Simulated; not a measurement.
# K2TiF6 (P-3m1):H_i (+1), local modes and isotope shifts

Which modes are local to H_i in K2TiF6 (P-3m1), and how do they shift with mass?

Calculated with an electronic-structure code; plane-wave PAW DFT, r2SCAN; finite-displacement force constants among the atoms nearest to a defect, the others at rest; PAW set soft_1.

## 1. The starting structure

The cell holds 55 atoms: 12 K, 6 Ti, 36 F and 1 H. Cell: a = 9.876 Å, b = 9.876 Å, c = 9.207 Å, α = 90.0°, β = 90.0°, γ = 120.0°. It derives from K2TiF6 (space group P-3m1). Nearest the centre at fractional (0.667, 0.576, 0.326): F15 at 0.81 Å, H55 at 1.07 Å, F11 at 2.05 Å, K6 at 2.10 Å, F18 at 2.35 Å, F23 at 2.88 Å, F21 at 2.89 Å, Ti36 at 2.91 Å. The cell carries charge +1.

The cell's shortest repeat is 9.2 Å.

## 2. Vibrational modes, charge +1

Forces under small displacements give the force constants. A mode that lives on the defect needs only the atoms around it, at up to six displacements each.

The 7 atoms nearest to the defect's light atom are displaced in turn, the others stay at rest.

Contents of phon.qp1/input.yaml:

```yaml
crystal:
  lattice:
    - [8.55307385, 4.93811949, 0.0]
    - [-8.55307385, 4.93811949, 0.0]
    - [0.0, 0.0, 9.20712616]
  atoms:
    - { symbol: K, position: [0.00421595739, 0.67244108196, 0.34240653643] }
    - { symbol: K, position: [0.3132878323, 0.31233905942, 0.3407871115] }
    - { symbol: K, position: [0.67333676782, 0.00119940915, 0.34185191038] }
    - { symbol: K, position: [0.00122223231, 0.33542477178, 0.14495428379] }
    - { symbol: K, position: [0.33678586664, -9.189373e-05, 0.14496002186] }
    - { symbol: K, position: [0.67422924716, 0.67304518983, 0.12027892672] }
    - { symbol: Ti, position: [0.0048797081, 0.00341430505, -0.00161141056] }
    - { symbol: Ti, position: [0.33493872487, 0.66709017477, -0.00082592286] }
    - { symbol: Ti, position: [0.66852567569, 0.3337007518, -0.00128968672] }
    - { symbol: F, position: [0.15548918621, -0.00521000781, 0.38582674561] }
    - { symbol: F, position: [0.50995773751, 0.64292381388, 0.39053356909] }
    - { symbol: F, position: [0.81633619806, 0.35121292433, 0.37889744351] }
    - { symbol: F, position: [-0.00409696898, 0.15405522101, 0.38582695101] }
    - { symbol: F, position: [0.35220177677, 0.81547853106, 0.3791353313] }
    - { symbol: F, position: [0.64446286913, 0.51029209829, 0.38787329502] }
    - { symbol: F, position: [0.18708678475, 0.50633482233, 0.38608144365] }
    - { symbol: F, position: [0.50801024914, 0.18610920989, 0.38616370095] }
    - { symbol: F, position: [0.84031133999, 0.83891143355, 0.38691052317] }
    - { symbol: F, position: [0.16205301424, 0.16066829432, 0.11063524515] }
    - { symbol: F, position: [0.49512420357, 0.82465947454, 0.11081766071] }
    - { symbol: F, position: [0.82596492742, 0.49371337697, 0.110487845] }
    - { symbol: F, position: [0.17852460254, 0.66885286408, 0.11231795362] }
    - { symbol: F, position: [0.51149467153, 0.33386593583, 0.11188926964] }
    - { symbol: F, position: [0.84653045318, 0.00271791127, 0.11108244242] }
    - { symbol: F, position: [0.00423832094, 0.84517613859, 0.11111914028] }
    - { symbol: F, position: [0.33557692483, 0.51023886276, 0.1122902643] }
    - { symbol: F, position: [0.67027628827, 0.17713053728, 0.11169072584] }
    - { symbol: K, position: [0.00286650672, 0.66766103582, 0.85427293242] }
    - { symbol: K, position: [0.33477872852, 0.33335579086, 0.85326100989] }
    - { symbol: K, position: [0.66907775008, 0.00129793752, 0.85478996601] }
    - { symbol: K, position: [0.00349977389, 0.32813019834, 0.65476539122] }
    - { symbol: K, position: [0.32843419978, -1.4711e-06, 0.65454810042] }
    - { symbol: K, position: [0.67673249379, 0.67606242294, 0.67043722863] }
    - { symbol: Ti, position: [-0.00191008544, -0.00324251629, 0.49983071735] }
    - { symbol: Ti, position: [0.33492336952, 0.66128681802, 0.50532665049] }
    - { symbol: Ti, position: [0.66273770493, 0.33219997132, 0.50627883871] }
    - { symbol: F, position: [0.16130152101, 0.00207083899, 0.88489231335] }
    - { symbol: F, position: [0.49286869142, 0.66689243891, 0.88548815227] }
    - { symbol: F, position: [0.82598074286, 0.33546381715, 0.88295345593] }
    - { symbol: F, position: [0.0034177945, 0.1598338878, 0.88493576411] }
    - { symbol: F, position: [0.33645956845, 0.82456703723, 0.88366977612] }
    - { symbol: F, position: [0.66811915383, 0.49160972787, 0.8851395298] }
    - { symbol: F, position: [0.17759128133, 0.51055094046, 0.8848823506] }
    - { symbol: F, position: [0.5122286527, 0.17660767158, 0.88390512171] }
    - { symbol: F, position: [0.84569373561, 0.84422741035, 0.88672611281] }
    - { symbol: F, position: [0.15835895038, 0.15690338829, 0.60913346517] }
    - { symbol: F, position: [0.50180640861, 0.81898545301, 0.60617272681] }
    - { symbol: F, position: [0.81952777401, 0.50119922748, 0.60515222874] }
    - { symbol: F, position: [0.18236078551, 0.66842295161, 0.60963665019] }
    - { symbol: F, position: [0.50869958369, 0.33818974775, 0.6147062698] }
    - { symbol: F, position: [0.84324566018, -0.00020174897, 0.61446379334] }
    - { symbol: F, position: [0.00100426603, 0.84184905227, 0.61446857157] }
    - { symbol: F, position: [0.33797462149, 0.50704399941, 0.61636966433] }
    - { symbol: F, position: [0.67018950725, 0.18062377041, 0.61046774123] }
    - { symbol: H, position: [0.58044537266, 0.576331654, 0.39584664215] }
  host:
    repeats: [1, 1, 2]
    atoms:
      - { symbol: K, position: [0.0, 0.66666667, 0.70030452] }
      - { symbol: K, position: [0.33333333, 0.33333333, 0.70030452] }
      # ... 25 more atoms of the perfect host
total_charge: 1
basis:
  ecutwfc: 500
  xc_grid: 2
hamiltonian:
  xc: r2scan
  pseudopotentials: { kind: paw, paw: { folder: soft_1 } }
kpoints:
  mp_grid: { grid: [1, 1, 1] }
scf:
  occupations: { method: fermi_dirac, width: 0.01 }
  max_iter: 60
output: {}
checkpoint:
  read: "../qp1.relax_smeared.run"
  write: "../phon.qp1.run"
  compress: false
  write_wavefunctions: false
  write_every: 100000
phonons:
  supercell: [1, 1, 1]
  displaced_sites: [1, 5, 10, 14, 17, 32, 54]
```

Command:

```console
$ dft run input.yaml --threads 4 --pin off --max-ram 7536MiB --backend cpu --events-out ev --progress --plain --runs-dir out
```

Numbers of over 12 decimals in the logs are rounded to 6 here.

The log of the run:

```text
[... repeated set-up lines and file paths are left out, and long positions are rounded to six places ...]
Warning: basis.xc_grid 2: finite-displacement phonons take 5 at the least, and a number is run as typed, so the frequencies can be off [figures from the program's tests cut]
Engine: dft, aarch64-unknown-linux-gnu
Pseudopotentials: kind: paw
Pseudopotential: K, paw, valence charge 9, recommended cutoff 500 eV (meta_gga), soft_1/K.paw
Pseudopotential: Ti, paw, valence charge 12, recommended cutoff 500 eV (meta_gga), soft_1/Ti.paw
Pseudopotential: F, paw, valence charge 7, recommended cutoff 500 eV (meta_gga), soft_1/F.paw
Pseudopotential: H, paw, valence charge 1, recommended cutoff 500 eV (meta_gga), soft_1/H.paw
Functional definition: r2SCAN
  parameter k0 = 0.174
  parameter k1 = 0.065
  parameter a1 = 4.9479
  exchange = r2scan_x(k0 = k0, k1 = k1, a1 = a1)
  correlation = r2scan_c
Crystal: 55 atoms, lattice volume = 777.746 Å³
Basis set: ecut = 500 eV, 19761 PW (Γ), exchange–correlation on 150×150×144 points (8 copies of the dense FFT grid, shifted against one another)
Bands: 271, of which v1, the nominal top of the filled ones, is band 216 counted from 1 (215 counted from 0)
Symmetry: 1 space group operations
k-points: 1
Non-local potential: K, projectors of the file, l = 0: 3, l = 1: 2, l = 2: 2
Non-local potential: Ti, projectors of the file, l = 0: 3, l = 1: 2, l = 2: 3, l = 3: 1
Non-local potential: F, projectors of the file, l = 0: 2, l = 1: 2, l = 2: 1
Non-local potential: H, projectors of the file, l = 0: 2, l = 1: 1
PAW form: soft (Blöchl's): semilocal exchange-correlation on the pseudo side does not see the compensation charge
PAW frozen core: K, regenerated for the run's functional (the file was generated under x = pbe(κ = 0.804, μ = 0.219515), c = pbe(β = 0.066725))
PAW frozen core: Ti, regenerated for the run's functional (the file was generated under x = pbe(κ = 0.804, μ = 0.219515), c = pbe(β = 0.066725))
PAW frozen core: F, regenerated for the run's functional (the file was generated under x = pbe(κ = 0.804, μ = 0.219515), c = pbe(β = 0.066725))
PAW one-centre angular grid: K, 302 points (default); XC on 160 Gauss nodes
PAW one-centre angular grid: Ti, 590 points (default); XC on 160 Gauss nodes
PAW one-centre angular grid: F, 302 points (default); XC on 160 Gauss nodes
PAW one-centre angular grid: H, 302 points (default); XC on 160 Gauss nodes
Initial density: read from a saved state, or passed on in memory by an earlier SCF of this step, an earlier step, the calling program or the single point that the run made first
Initial wavefunctions: those read from a saved state, or passed on in memory by an earlier step or the calling program
Functional: x = r2scan, c = r2scan; τ floored in thin density (d = 2e-4 eV/Å³)
iter 1 solved again at ethr=1.76e-12 eV; its pass at ethr=3.10e-3 eV (dr2=7.61e-9 eV) is discarded
SCF iter   1: F=—  HF=-62794.319449 eV  |F-HF|=—  |Δ(HF+E_count)|=         —  Δρ=9.34e-7  dr2=7.51e-9  dr2_τ=1.30e-9  ethr=1.76e-12  ⟨swp⟩=3.0  Hψ=980  notcnv=0
preconditioner: auto → Resta (q_TF=auto, 2.474 Å⁻¹)  ε∞=3.3  [insulator: Δε(μ)=5.124 eV  Ē_g=17.023 eV  σ=0.010 eV  W_gap=1.00  n_scr=198 (ndim 8)  ℏωp=26.1 eV  f_vac=0.087  D(μ)=0.00/eV (n_scr^D=0)  ε∞_Penn≈3.3]
SCF iter   2: F=—  HF=-62794.319449 eV  |F-HF|=—  |Δ(HF+E_count)|=  1.60e-10  Δρ=4.92e-7  dr2=2.37e-9  dr2_τ=3.61e-10  ethr=1.74e-12  ⟨swp⟩=2.0  Hψ=467  notcnv=0
SCF iter   3: F=—  HF=-62794.319449 eV  |F-HF|=—  |Δ(HF+E_count)|=  5.82e-10  Δρ=2.78e-7  dr2=9.71e-10  dr2_τ=4.98e-11  ethr=1.00e-12  ⟨swp⟩=2.0  Hψ=272  notcnv=0
SCF iter   4: F=—  HF=-62794.319449 eV  |F-HF|=—  |Δ(HF+E_count)|=  2.98e-10  Δρ=1.19e-7  dr2=7.18e-11  dr2_τ=6.52e-11  ethr=1.00e-12  ⟨swp⟩=2.0  Hψ=272  notcnv=0
[...]
SCF 8 converged in 4 iterations: F = -62794.319441 eV  dr2 = 4.17e-12
[...]
SCF 9 converged in 9 iterations: F = -62794.319389 eV  dr2 = 5.57e-12
[...]
SCF 10 converged in 5 iterations: F = -62794.319414 eV  dr2 = 3.37e-12
[...]
SCF 11 converged in 9 iterations: F = -62794.319436 eV  dr2 = 1.16e-12
[...]
SCF 12 converged in 4 iterations: F = -62794.319437 eV  dr2 = 6.10e-12
[...]
SCF 13 converged in 9 iterations: F = -62794.319428 eV  dr2 = 1.62e-12
[...]
SCF 14 converged in 5 iterations: F = -62794.319439 eV  dr2 = 3.67e-12
[...]
SCF 40 converged in 4 iterations: F = -62794.319440 eV  dr2 = 3.38e-12
[...]
SCF 41 converged in 9 iterations: F = -62794.319410 eV  dr2 = 3.50e-12
[...]
SCF 42 converged in 5 iterations: F = -62794.319414 eV  dr2 = 2.59e-12
[...]
SCF 43 converged in 9 iterations: F = -62794.319425 eV  dr2 = 2.28e-12
[...]
SCF 44 converged in 5 iterations: F = -62794.319428 eV  dr2 = 4.49e-12
SCF converged after 2 iterations
Free energy (F): -62794.319449 eV
Harris-Foulkes:  -62794.319449 eV  (|F-HF|=2.91e-11)
Internal energy: -62794.319449 eV  (E = F + TS)
E sigma→0 (E₀):  -62794.319449 eV
Fermi energy:    3.786543 eV
--- Per-component energies (eV) ---
  E_band       = -4428.691611
  E_kinetic    = 11897.120873
  E_local      = -36813.090197  (includes V_loc(G=0)·N_el)
  E_nonlocal   = 3594.243110
  E_hartree    = 13881.684133
  E_xc         = -5053.769046
  E_vxc        = -7277.472505  (∫ρ·V_xc dr)
  E_paw        = -23204.144143  (= ΣΔE_a)
  E_vpaw       = -4092.365605  (= ΣTr[D̂ρ^β])
  E_aug_tail   = 0.009991  (compensation charges beyond the density's cutoff)
  E_vtau       = 499.494484  (kinetic-family band-sum trace: ∫τ·v_τ [+ j·A + Jᵃ·Aᵃ] dr)
  E_ewald      = -27091.369108
  E_core_change = -5.005063  (= ΣΔE_core)
  E_smearing   = -0.000000  (= −TS)
  E_closure    = -0.000000  (closes the sum)
  E_deformation_potential = 13.363443  (in the stress; not in F)
  Σ components = -62794.319449   (vs F -62794.319449, Δ=0.00e0)
--- Forces (eV/Å), atoms counted from 1 ---
  atom   1  K      0.00059063    -0.00053472    -0.00129543
  atom   2  K     -0.00088070     0.00417559     0.00047831
  [... 3 atoms left out ...]
  atom   6  K     -0.00007575    -0.00084348     0.00118615
  [... 4 atoms left out ...]
  atom  11  F     -0.00482890    -0.00030280    -0.00209483
  [... 3 atoms left out ...]
  atom  15  F      0.00698190     0.00017456    -0.00329986
  [... 2 atoms left out ...]
  atom  18  F     -0.00007336    -0.00075537    -0.00050889
  [... 2 atoms left out ...]
  atom  21  F     -0.00091057    -0.00075745     0.00119746
  [... 1 atom left out ...]
  atom  23  F     -0.00033450     0.00100740     0.00145262
  [... 12 atoms left out ...]
  atom  36  Ti     0.00364199     0.00358991    -0.00346673
  [... 18 atoms left out ...]
  atom  55  H     -0.00022751    -0.00171701     0.00396882
  max |Σ_I F_I| component: 7.87e-4 eV/Å
--- Band table (eV) ---
  k-point 0: bands = ["-56.4800", "-56.4360", "-56.0092", "-56.0078", [... 263 left out ...] "13.6791", "13.6950", "13.7233", "13.9475"]
--- Phonons: 42 displaced members + reference (amplitude 0.0025 Å, Σ member SCF iterations 279) ---
  symmetry images taken by strict's conditions (phonons.symmetry_images: auto; settled by no image being taken that strict refuses)
  force constants formed among 7 of 55 sites (K 1, K 5, F 10, F 14, F 17, K 32, H 54); the other 48 at rest. The modes move the named sites alone.
  the frequencies, the zero-point energy and the sums are of the block with the acoustic sum rule laid on its rows. Row sums over every site: 5.2e-2 eV/Å² at the most
  transpose residual: 2.4e-4 eV/Å²
  largest component of a force at the reference: 7.0e-3 eV/Å on a named site, 6.3e-3 eV/Å on a site at rest
  frequencies among the named sites at Γ of the cell (cm⁻¹): 114.64 119.61 127.29 130.28 133.52 135.62 137.54 148.86 165.37 166.37 173.95 183.18 208.76 213.73 241.40 256.69 485.20 640.96 1176.96 1266.15 1360.64
  unstable modes among the named sites: 0
  frequencies as built, with no sum rule (cm⁻¹): 114.21 119.51 127.19 128.95 133.37 135.78 137.15 148.61 165.23 166.18 173.92 183.04 208.74 213.59 241.45 256.50 485.14 640.92 1177.07 1266.13 1360.59
  zero-point energy: 0.470316 eV/cell   skipped modes (ω ≤ 0): 0
  not written: the harmonic force-constant file, the file of eigenvectors (these modes' are written with the force constants), the density of states and the dispersion, which are of every site
```

The job ended after 6.9 min (4 threads of Arm Neoverse V1, shared host; peak memory 1.4 GiB).

In the SCF lines HF is the Harris–Foulkes energy and dr2 the Hartree energy of the density residual, in eV; the loop may stop once dr2 is under the threshold and the program's other checks hold. Hψ counts applications of the Hamiltonian.

Frequencies (cm⁻¹): 115, 120, 127, 130, 134, 136, 138, 149, 165, 166, 174, 183, 209, 214, 241, 257, 485, 641, 1177, 1266, 1361.

The highest modes, neighbours within 0.3 cm⁻¹ together, with the atoms that hold the largest share of the mass-weighted motion:

```
mode (cm⁻¹)  modes  mostly on  share
       1361      1        H55   0.96
       1266      1        H55   0.98
       1177      1        H55   0.98
        641      1  2 F atoms   0.98
        485      1        F18   0.99
        257      1        F11   0.85
        241      1        F15   0.84
        214      1        F18   0.86
        209      1  3 F atoms   0.94
        183      1  3 F atoms   0.85
        174      1  3 F atoms   0.97
        166      1  2 F atoms   0.80
```

Displacements in the mode at 1361 cm⁻¹, the longest set to 1:

```
atom      x     y      z
 H55  -0.95  0.03   0.33
 F15   0.04  0.01  -0.02
```

The same force constants with one atom's mass changed (harmonic; one of equivalent atoms and modes; a selection: the three modes with most weight on each atom were tried, and rows pass where the shift fits the atom's share). 0.113 u is the muon, whose zero-point motion makes the harmonic value poor.

```
atom  mass (u)  new mass (u)  mode (cm⁻¹)  with the new mass (cm⁻¹)  old over new
 H55     1.008         0.113         1361                      3997         0.340
 H55     1.008         0.113         1266                      3740         0.339
 H55     1.008         0.113         1177                      3472         0.339
 H55     1.008         2.014         1361                       983         1.384
 H55     1.008         2.014         1266                       906         1.398
 H55     1.008         2.014         1177                       843         1.396
 H55     1.008         3.016         1361                       828         1.643
 H55     1.008         3.016         1266                       749         1.690
 H55     1.008         3.016         1177                       698         1.686
```

## 3. Results

| Quantity | Value |
| --- | --- |
| atoms displaced | 7 |
| highest modes | 1361, 1266, 1177, 641 cm⁻¹ |
| highest mode lies on | H55, share 0.96 |

In words: The highest mode among the displaced atoms lies at 1361 cm⁻¹, with a share of 0.96 on H55. More than 3 % above the host's highest zone-centre mode (662 cm⁻¹, from a linear-response run of the host's unit cell, which may be at another functional or a lower cutoff, so it is good to some per cent) lie 1361 cm⁻¹ (H55), 1266 cm⁻¹ (H55), 1177 cm⁻¹ (H55). A mode above the host's spectrum can't spread into the crystal, and holding atoms can only lower the highest mode, so that one is local unless the host has higher modes off the zone centre. In the relaxed cell the nearest neighbours of H55 are F15 at 1.11 Å, F11 at 1.17 Å and F18 at 2.58 Å. Deuterium moves the 1361 cm⁻¹ mode to 983 cm⁻¹, a ratio of 1.384 against √2 = 1.414 for a hydrogen on a fixed wall. Limits: harmonic modes at zero temperature, the far atoms held, one cell of 55 atoms sampled at the zone centre, and r2SCAN's own bond lengths, which move frequencies by a few per cent. The run warns that the grid of the exchange–correlation energy is coarse for finite displacements.

[Logs are printed without paths, hosts, clocks, repeated set-up lines and the standing remarks that a program may print on its own settings, such as how far it seeks lower states.]

[Hosts, paths, dates, database ids (printed as entryN), source tags and the programs' standing remarks are cut or masked in the printed files.]

[For some hosts the program warned that the k-mesh of the response run may be too coarse for force constants and the static dielectric constant; such warnings are not shown here.]
